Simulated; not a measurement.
Rows from a G0W0 calculation on CsPb2Cl5 (I4/mcm) (G0W0 on LDA, plane waves, PAW; 4×4×4 mesh, 509 empty bands, screening to 60 eV), in eV. Spin-orbit coupling is left out.

| row | k | band | start | Σx | Σc at the solution | Vxc |
| --- | --- | --- | --- | --- | --- | --- |
| A | (0.250, -0.250, -0.500) | c2 | 7.190 | -7.931 | -3.280 | -12.298 |
| B | (0.250, -0.250, -0.500) | v1 | 3.199 | -20.311 | 2.436 | -17.393 |
| C | (-0.500, -0.500, -0.500) | v1 | 2.960 | -20.020 | 2.476 | -17.028 |
| D | (-0.500, -0.500, -0.500) | c2 | 6.863 | -7.601 | -3.261 | -11.907 |
| E | (0.250, -0.250, -0.500) | c1 | 6.956 | -8.996 | -3.214 | -13.385 |
| F | (-0.500, -0.500, -0.500) | c1 | 6.785 | -7.979 | -3.293 | -12.460 |

Q: Work out each quasiparticle level and how far it moved.

The quasiparticle equation reads E = start + Σx + Σc(E) − Vxc.

| row | E (eV) | shift (eV) |
| --- | --- | --- |
| A | 8.278 | +1.088 |
| B | 2.717 | −0.482 |
| C | 2.443 | −0.517 |
| D | 7.907 | +1.045 |
| E | 8.131 | +1.175 |
| F | 7.973 | +1.188 |

The gap over the computed points goes from 3.59 eV to 5.19 eV.

Limits: not at the basis limit; no spin-orbit coupling.

Run time: 2 min on 1 × NVIDIA H100 80GB HBM3 (shared by up to 6 runs) with 3 threads of AMD EPYC 7R13 (Zen 3), shared host (G0W0, LDA, CsPb2Cl5, 16 atoms, k-mesh 4×4×4, cutoff 420 eV, 509 empty bands, screening cutoff 60 eV, contour deformation).

[Runs of the session that timed out or met a known fault of the program may be left out.]

[Cells called generated may have been cut or substituted from an entry of the Crystallography Open Database or the Materials Project.]

[Hosts, paths, dates, database ids (printed as entryN), source tags and the programs' standing remarks are cut or masked in the printed files.]
